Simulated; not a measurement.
# TiS2: what the settings do to the optical spectrum

Aim: to see which settings the spectrum of TiS2 depends on, and what each costs. The cell comes from an older database entry, whose edges can differ from later determinations, mostly by under a per cent.

Program: an electronic-structure code. Level of theory: DFT, PBE, plane-wave PAW, default files, scalar-relativistic, independent-particle optical response without local fields. Results are calculated unless marked as measured.

The database entry behind the starting cell is an old determination (1949), so it need not match the best structure at ambient conditions.

## 1. The starting structure

It takes space group P-3m1 (No. 164, trigonal). Conventional cell: a = 3.412 Å, b = 3.412 Å, c = 5.695 Å, α = 90.00°, β = 90.00°, γ = 120.00°. Nearest to Ti lie 6 S at 2.43 Å. Nearest to S lie 3 Ti at 2.43 Å. Farther neighbours and most contacts between anions are not listed.

## 2. Spectrum

The spectrum is a sum over vertical transitions between filled and empty bands at the fixed density, so many empty bands are needed.

Input file input.yaml:

```yaml
crystal:
  lattice:
    - [3.412, 0.0, 0.0]
    - [-1.706, 2.9548786777, 0.0]
    - [0.0, 0.0, 5.695]
  atoms:
    - { symbol: Ti, position: [0.0, 0.0, 0.0] }
    - { symbol: S, position: [0.6666666667, 0.3333333333, 0.75] }
    - { symbol: S, position: [0.3333333333, 0.6666666667, 0.25] }
kpoints:
  mp_grid: { grid: [10, 10, 5] }
scf:
  occupations: { method: fermi_dirac, width: 0.05 }
hamiltonian:
  xc: pbe
  pseudopotentials: { kind: paw }
output:
  optics:
    e_range: [0, 22]
    de: 0.05
    sigma: 0.1
    drude_damping: 0.1
    nscf_kmesh: { grid: [15, 15, 8] }
    bands: { spectra_wanted_up_to: 22 }
```

Started as:

```bash
$ dft run input.yaml --threads 4 --pin off --max-ram 8192MiB --backend cpu --events-out ev --progress --plain --runs-dir out
```

Numbers of over 12 decimals in the logs are rounded to 6 here.

The log of the run:

```text
[...]
Crystal: 3 atoms, lattice volume = 57.417 Å³
Basis set: ecut = 420 eV, 1123 PW (Γ)
Bands: 16, of which v1, the nominal top of the filled ones, is band 12 counted from 1 (11 counted from 0)
[...]
Space group: P-3m1 (ITA 164), of the structure as read, at distance tolerance 3.9e-5 Å
k-points: 58 of 500
[...]
SCF 1 converged in 10 iterations: F = -4307.666167 eV  dr2 = 1.63e-12
[...]
SCF converged after 10 iterations
Free energy (F): -4307.666167 eV
[...]
Fermi energy:    7.800698 eV
[...]
(head of the table of spectra)
# intraband_term = drude
# n_periodic_directions = 3
# eps1_interband_at_0(xx yy zz xy xz yz) = 35.158967 35.158967 16.219608 -0.000000 0.000000 0.000000
# eps1_interband_at_0_completed(xx yy zz) = 35.176652 35.176652 16.236986
# k_sum = mesh_cells
# eps2_relative_error = 0.0002
# drude_weight_relative_error = 0.0014
# eps1_interband_at_0_relative_error = 0.0041
# f_sum_interband_n_eff(xx yy zz) = 17.691415 17.691415 17.734950
# f_sum_interband_n_eff_momentum_only(xx yy zz) = 19.308862 19.308862 19.362645
# fermi_ev = 7.775492
# fermi_mp_grid = 15 15 8
# fermi_mp_shift = 0 0 0
# occupation_method = fermi_dirac
# smearing_width_ev = 5e-2
# drude_damping_ev = 1e-1
# drude_plasma_energy_squared_ev2(xx yy zz xy xz yz) = 1.433051 1.433051 0.845648 -0.000000 0.000000 0.000000
# drude_plasma_energy_ev(xx yy zz) = 1.197101 1.197101 0.919591
# f_sum_intraband_n_eff(xx yy zz) = 0.059675 0.059675 0.035214
# f_sum_n_eff(xx yy zz) = 17.751090 17.751090 17.770164 of n_electrons = 24.000000
```

Run time: 2.5 min. Hardware: 4 threads of Intel Xeon 6975P-C (Granite Rapids), shared host; peak memory 1.7 GiB.

Read-outs, printed or worked out from the files:

* main peak of the optical conductivity above 1 eV, first axis: 9.962 eV
* Drude plasma energy, first axis: 1.197 eV
* bands summed: 49
* spectra valid up to: 32.00 eV
* program's estimate of the k-sum error in Im epsilon: 0.02 %
* electrons in the f-sum: 17.75

The Im ε by photon energy; read off at these points:

```csv
photon energy (eV),E ∥ x or y,E ∥ z
0.50,6.39,0.766
1.00,14.8,9.23
1.30,20.7,12.6
1.50,30.0,10.6
2.00,16.9,5.96
2.50,5.62,3.94
3.00,8.11,3.88
3.50,10.8,7.50
4.00,10.8,12.4
4.10,10.9,13.0
4.35,12.2,11.2
4.50,11.6,10.4
5.00,8.14,9.60
5.50,5.60,6.17
6.00,5.16,5.73
6.50,2.78,3.88
7.00,1.29,2.76
7.50,1.55,3.21
8.00,1.88,3.49
8.50,2.73,4.02
9.00,4.31,6.76
9.50,5.12,5.13
10.00,5.64,4.83
10.50,3.94,3.54
11.00,4.42,4.95
11.50,3.85,4.73
12.00,3.28,3.35
12.50,2.94,3.18
13.00,2.53,2.41
13.50,2.48,2.43
14.00,1.92,1.69
14.50,1.45,1.13
15.00,1.13,0.947
15.50,0.882,0.816
16.00,0.664,0.683
16.50,0.625,0.614
17.00,0.549,0.534
17.50,0.501,0.563
18.00,0.395,0.555
18.50,0.298,0.349
19.00,0.217,0.225
19.50,0.192,0.174
20.00,0.188,0.163
20.50,0.165,0.145
21.00,0.163,0.115
21.50,0.132,0.132
22.00,0.119,0.122
```

The most distinct maxima of the Im ε (E ∥ x or y) lie at 1.55, 4.35 and 9.95 eV, the highest at 1.55 eV.

## 3. Sum at the mesh points, 14×14×8

Without k·p interpolation the sum runs over the mesh points alone, as most programs do it; it is cheaper and noisier.

input.yaml: that of step 2 with these lines changed.

```diff
@@ -22,3 +22,4 @@
     drude_damping: 0.1
-    nscf_kmesh: { grid: [15, 15, 8] }
+    nscf_kmesh: { grid: [14, 14, 8] }
+    kdotp_interpolation: "off"
     bands: { spectra_wanted_up_to: 22 }
```

The log of the run:

```text
[...]
Crystal: 3 atoms, lattice volume = 57.417 Å³
Basis set: ecut = 420 eV, 1123 PW (Γ)
Bands: 16, of which v1, the nominal top of the filled ones, is band 12 counted from 1 (11 counted from 0)
[...]
k-points: 58 of 500
[...]
SCF 1 converged in 10 iterations: F = -4307.666167 eV  dr2 = 1.63e-12
[...]
SCF converged after 10 iterations
Free energy (F): -4307.666167 eV
[...]
Fermi energy:    7.800698 eV
[...]
(head of the table of spectra)
# intraband_term = drude
# n_periodic_directions = 3
[...]
# eps1_interband_at_0_completed(xx yy zz) = 27.347562 27.347562 14.335121
# k_sum = mesh_points (output.optics.kdotp_interpolation: off)
# f_sum_interband_n_eff(xx yy zz) = 17.579513 17.579513 17.617834
# f_sum_interband_n_eff_momentum_only(xx yy zz) = 19.216512 19.216512 19.272845
# fermi_ev = 7.787547
# fermi_mp_grid = 14 14 8
# fermi_mp_shift = 0 0 0
# occupation_method = fermi_dirac
# smearing_width_ev = 5e-2
# intraband_participation_number = 123.808894 of 1568 mesh points
# intraband_mesh_spread = 1.239461
# drude_damping_ev = 1e-1
[...]
# drude_plasma_energy_ev(xx yy zz) = 0.686145 0.686145 0.583023
# intraband_mesh_error_estimate(xx yy zz lowest highest) = -0.739289 -0.739289 -0.660990 -0.739289 -0.660990
# f_sum_intraband_n_eff(xx yy zz) = 0.019605 0.019605 0.014155
# f_sum_n_eff(xx yy zz) = 17.600260 17.600260 17.631989 of n_electrons = 24.000000
```

It took 8 s on 4 threads; peak memory 0.77 GiB.

This step gave:

```
Drude plasma energy, first axis : 0.6861 eV
bands summed                    : 46
spectra valid up to             : 30.32 eV
electrons in the f-sum          : 17.60
```

The sum runs over mesh points 0.15 Å⁻¹ apart with no interpolation, so peaks are partly noise of the mesh, and the Drude plasma energy, a sum over the Fermi surface, isn't converged.

The Im ε, E ∥ x or y has structure finer than the step of the table below, so its rows give means over 0.5 eV, whole bins alone (the curve runs from 0.3 to 22 eV). Peaks (eV: height): base run 1.55: 30.3, 4.35: 12.2, 9.95: 5.68; sum at the mesh points, 14×14×8 0.55: 17.5, 0.95: 26.3, 1.45: 35.9, 1.80: 29.3, 4.25: 13.3, 10.00: 6.04.

The runs together, line E ∥ x or y. Table of Im ε, E ∥ x or y by photon energy; means over each step:

```csv
photon energy (eV),base run,"sum at the mesh points, 14×14×8"
1.0,15.3,15.6
1.5,27.4,27.3
2.0,18.5,18.4
2.5,6.00,6.34
3.0,7.97,8.00
3.5,10.7,10.5
4.0,11.4,11.4
4.5,11.7,11.7
5.0,8.36,8.36
5.5,5.46,5.44
6.0,4.87,4.91
6.5,2.94,2.91
7.0,1.43,1.40
7.5,1.47,1.53
8.0,1.86,1.86
8.5,2.72,2.76
9.0,4.17,4.04
9.5,5.11,5.11
10.0,5.41,5.56
10.5,3.97,3.65
11.0,4.15,4.43
11.5,3.84,3.71
12.0,3.40,3.44
12.5,2.97,2.98
13.0,2.48,2.45
13.5,2.48,2.53
14.0,1.99,1.97
14.5,1.44,1.38
15.0,1.11,1.18
15.5,0.883,0.848
16.0,0.685,0.684
16.5,0.627,0.652
17.0,0.553,0.531
17.5,0.494,0.486
18.0,0.397,0.415
18.5,0.299,0.289
19.0,0.221,0.232
19.5,0.194,0.190
20.0,0.186,0.176
20.5,0.168,0.170
21.0,0.161,0.176
21.5,0.133,0.123
```

The Drude plasma energy along the first axis goes from 1.20 to 0.686 eV, in 5.2 % of the base run's time.

## 4. Norm-conserving files

Norm-conserving potentials need a higher cutoff and treat the core region otherwise than PAW, so they check the potentials.

This step: DFT, PBE, plane waves, norm-conserving files, scalar-relativistic, independent-particle optical response without local fields.

input.yaml: that of step 3 with these lines changed.

```diff
@@ -15,3 +15,3 @@
   xc: pbe
-  pseudopotentials: { kind: paw }
+  pseudopotentials: { kind: nc }
 output:
@@ -22,4 +22,3 @@
     drude_damping: 0.1
-    nscf_kmesh: { grid: [14, 14, 8] }
-    kdotp_interpolation: "off"
+    nscf_kmesh: { grid: [15, 15, 8] }
     bands: { spectra_wanted_up_to: 22 }
```

The log of the run:

```text
[...]
Crystal: 3 atoms, lattice volume = 57.417 Å³
Basis set: ecut = 1155 eV, 5167 PW (Γ)
Bands: 16, of which v1, the nominal top of the filled ones, is band 12 counted from 1 (11 counted from 0)
[...]
k-points: 58 of 500
[...]
SCF 1 converged in 9 iterations: F = -2221.050124 eV  dr2 = 2.28e-8
[...]
SCF converged after 9 iterations
Free energy (F): -2221.050124 eV
[...]
Fermi energy:    7.814345 eV
[...]
(head of the table of spectra)
# intraband_term = drude
# n_periodic_directions = 3
[...]
# eps1_interband_at_0_completed(xx yy zz) = 35.114652 35.114652 16.232675
# k_sum = mesh_cells
# eps2_relative_error = 0.0005
# drude_weight_relative_error = 0.0037
# eps1_interband_at_0_relative_error = 0.0051
# f_sum_interband_n_eff(xx yy zz) = 17.933099 17.933099 17.974571
# f_sum_interband_n_eff_momentum_only(xx yy zz) = 26.062003 26.062003 26.124334
# fermi_ev = 7.789305
# fermi_mp_grid = 15 15 8
# fermi_mp_shift = 0 0 0
# occupation_method = fermi_dirac
# smearing_width_ev = 5e-2
# drude_damping_ev = 1e-1
[...]
# drude_plasma_energy_ev(xx yy zz) = 1.189347 1.189347 0.907413
# f_sum_intraband_n_eff(xx yy zz) = 0.058904 0.058904 0.034288
# f_sum_n_eff(xx yy zz) = 17.992003 17.992003 18.008859 of n_electrons = 24.000000
```

It took 2.5 min on 4 threads; peak memory 2.8 GiB; 9.8 min of CPU time.

Numbers from this step:

```
main peak of the optical conductivity above 1 eV, first axis : 9.968 eV
Drude plasma energy, first axis                              : 1.189 eV
bands summed                                                 : 49
spectra valid up to                                          : 32.02 eV
program's estimate of the k-sum error in Im epsilon          : 0.05 %
electrons in the f-sum                                       : 17.99
```

The runs together, line E ∥ x or y. Im ε, E ∥ x or y against photon energy; read off at these points:

```csv
photon energy (eV),base run,norm-conserving files
0.50,6.39,6.16
1.00,14.8,14.8
1.50,30.0,30
2.00,16.9,16.9
2.50,5.62,5.60
3.00,8.11,8.09
3.50,10.8,10.7
4.00,10.8,10.8
4.35,12.2,12.2
4.50,11.6,11.6
5.00,8.14,8.20
5.50,5.60,5.67
6.00,5.16,5.18
6.50,2.78,2.81
7.00,1.29,1.31
7.50,1.55,1.55
8.00,1.88,1.86
8.50,2.73,2.72
9.00,4.31,4.30
9.50,5.12,5.10
10.00,5.64,5.66
10.50,3.94,3.96
11.00,4.42,4.46
11.50,3.85,3.89
12.00,3.28,3.33
12.50,2.94,3.00
13.00,2.53,2.57
13.50,2.48,2.53
14.00,1.92,1.96
14.50,1.45,1.48
15.00,1.13,1.15
15.50,0.882,0.903
16.00,0.664,0.681
16.50,0.625,0.640
17.00,0.549,0.565
17.50,0.501,0.516
18.00,0.395,0.410
18.50,0.298,0.309
19.00,0.217,0.224
19.50,0.192,0.198
20.00,0.188,0.194
20.50,0.165,0.171
21.00,0.163,0.168
21.50,0.132,0.134
22.00,0.119,0.120
```

The conductivity's main peak above 1 eV hardly moves (9.962 to 9.968 eV) and the Drude plasma energy along the first axis goes from 1.20 to 1.19 eV, at about the same cost.

## 5. All-electron LAPW

The same functional with all electrons and no frozen core.

This step: DFT, PBE, all-electron LAPW, scalar-relativistic, independent-particle optical response without local fields.

input.yaml: that of step 4 with these lines changed.

```diff
@@ -15,3 +15,3 @@
   xc: pbe
-  pseudopotentials: { kind: nc }
+  pseudopotentials: { kind: all_electron, lapw: {} }
 output:
```

The log of the run:

```text
[...]
Crystal: 3 atoms, lattice volume = 57.417 Å³
Basis set: ecut = 293.439715 eV, 651 PW (Γ), exchange–correlation at level 2
Bands: 24, of which v1, the nominal top of the filled ones, is band 20 counted from 1 (19 counted from 0)
[...]
k-points: 58 of 500
[...]
SCF 1 converged in 10 iterations: F = -44962.555498 eV  dr2 = 3.56e-12
[...]
SCF converged after 10 iterations
Free energy (F): -44962.555498 eV
[...]
Fermi energy:    8.516563 eV
[...]
(head of the table of spectra)
# intraband_term = drude
# n_periodic_directions = 3
[...]
# f_sum_interband_n_eff(xx yy zz) = 20.203210 20.203210 20.254972
# fermi_ev = 8.501971
# fermi_mp_grid = 15 15 8
# fermi_mp_shift = 0 0 0
# occupation_method = fermi_dirac
# smearing_width_ev = 5e-2
# intraband_participation_number = 148.268252 of 1800 mesh points
# intraband_mesh_spread = 1.096498
# drude_damping_ev = 1e-1
[...]
# drude_plasma_energy_ev(xx yy zz) = 0.737723 0.737723 0.564499
[...]
# f_sum_intraband_n_eff(xx yy zz) = 0.022663 0.022663 0.013269
# f_sum_n_eff(xx yy zz) = 20.226869 20.226869 20.268242 of n_electrons = 40.000000
# n_bands = 61
# n_bands_set_by = photon_energy
# valid_up_to_ev = 35.046039
```

It took 20 s on 4 threads; peak memory 0.8 GiB.

Read-outs, printed or worked out from the files:

* Drude plasma energy, first axis: 0.7377 eV
* bands summed: 61
* spectra valid up to: 35.05 eV
* electrons in the f-sum: 20.23

The sum runs over mesh points 0.14 Å⁻¹ apart with no interpolation, so peaks are partly noise of the mesh, and the Drude plasma energy, a sum over the Fermi surface, isn't converged.

The Im ε, E ∥ x or y has structure finer than the step of the table below, so its rows give means over 0.5 eV, whole bins alone (the curve runs from 0.3 to 22 eV). Peaks (eV: height): base run 1.55: 30.3, 4.35: 12.2, 9.95: 5.68; all-electron LAPW 0.55: 15.2, 0.95: 24.4, 1.40: 33.2, 1.80: 31.6, 4.35: 12.6, 9.85: 6.83.

The runs together, line E ∥ x or y. Im ε, E ∥ x or y against photon energy; means over each step:

```csv
photon energy (eV),base run,all-electron LAPW
1.0,15.3,15.6
1.5,27.4,27.2
2.0,18.5,19.1
2.5,6.00,5.77
3.0,7.97,8.13
3.5,10.7,10.5
4.0,11.4,11.4
4.5,11.7,11.7
5.0,8.36,8.36
5.5,5.46,5.41
6.0,4.87,4.91
6.5,2.94,2.94
7.0,1.43,1.40
7.5,1.47,1.51
8.0,1.86,1.81
8.5,2.72,2.72
9.0,4.17,4.12
9.5,5.11,4.95
10.0,5.41,5.67
10.5,3.97,4.01
11.0,4.15,4.04
11.5,3.84,3.83
12.0,3.40,3.43
12.5,2.97,2.92
13.0,2.48,2.49
13.5,2.48,2.47
14.0,1.99,2.02
14.5,1.44,1.48
15.0,1.11,1.05
15.5,0.883,0.906
16.0,0.685,0.691
16.5,0.627,0.617
17.0,0.553,0.554
17.5,0.494,0.491
18.0,0.397,0.404
18.5,0.299,0.294
19.0,0.221,0.226
19.5,0.194,0.184
20.0,0.186,0.203
20.5,0.168,0.162
21.0,0.161,0.156
21.5,0.133,0.141
```

The Drude plasma energy along the first axis goes from 1.20 to 0.738 eV, in 13 % of the base run's time. Part of this change is the error of a sum at mesh points without interpolation, not the method.

## 6. Runs side by side

Times are for 4 threads of Intel Xeon 6975P-C (Granite Rapids), shared host. The runs compared:

```csv
no.,run,"Drude plasma energy, first axis (eV)",time,memory (GiB)
1,spectrum,1.197,2.5 min,1.7
2,"sum at the mesh points, 14×14×8 (k not converged)",0.6861,8 s,0.77
3,norm-conserving files,1.189,2.5 min,2.8
4,all-electron LAPW (k not converged),0.7377,20 s,0.80
```

## 7. Summary of results

```yaml
main_peak_of_the_optical_conductivity_above_1_ev_first_axis: 9.96 eV
drude_plasma_energy_first_axis: 1.20 eV
```

**Reading.** The Drude plasma energy along the first axis moves most in “sum at the mesh points, 14×14×8” (-43 %) and “all-electron LAPW” (-38 %, partly through the sum over k). It changes by under 1 % in “norm-conserving files”. Along x the bare Drude plasma energy is 1.2 eV; Re ε first rises through zero at 0.22 eV, far lower, because interband transitions screen the carriers. Im ε is 13 there, so the loss peak at that energy is weak. Across the runs of step 6 the Drude plasma energy, first axis runs from 0.686 eV (sum at the mesh points, 14×14×8 (k not converged)) to 1.20 eV (spectrum), while the wall time spans a factor of 19. In the base run ε includes the program's bounded estimate of what the bands above those summed add. The carriers' damping of 0.1 eV is typed, not computed; at 0.8 eV the carriers give 2 % of Im ε along the first axis; the rest comes from the sum over bands, which at low energy also holds close bands and the noise of the mesh. The run has no spin polarisation; magnetic order or correlation, untested here, could change the spectrum. Bands touch or overlap by little at this level, so the carriers are few and their weight hangs on smearing, mesh and functional. The Fermi-Dirac width of 0.05 eV acts as an electron temperature of 580 K in the carriers' term.

[Logs are printed without paths, hosts, clocks, repeated set-up lines and the standing remarks that a program may print on its own settings, such as how far it seeks lower states.]

[Hosts, paths, dates, database ids (printed as entryN), source tags and the programs' standing remarks are cut or masked in the printed files.]
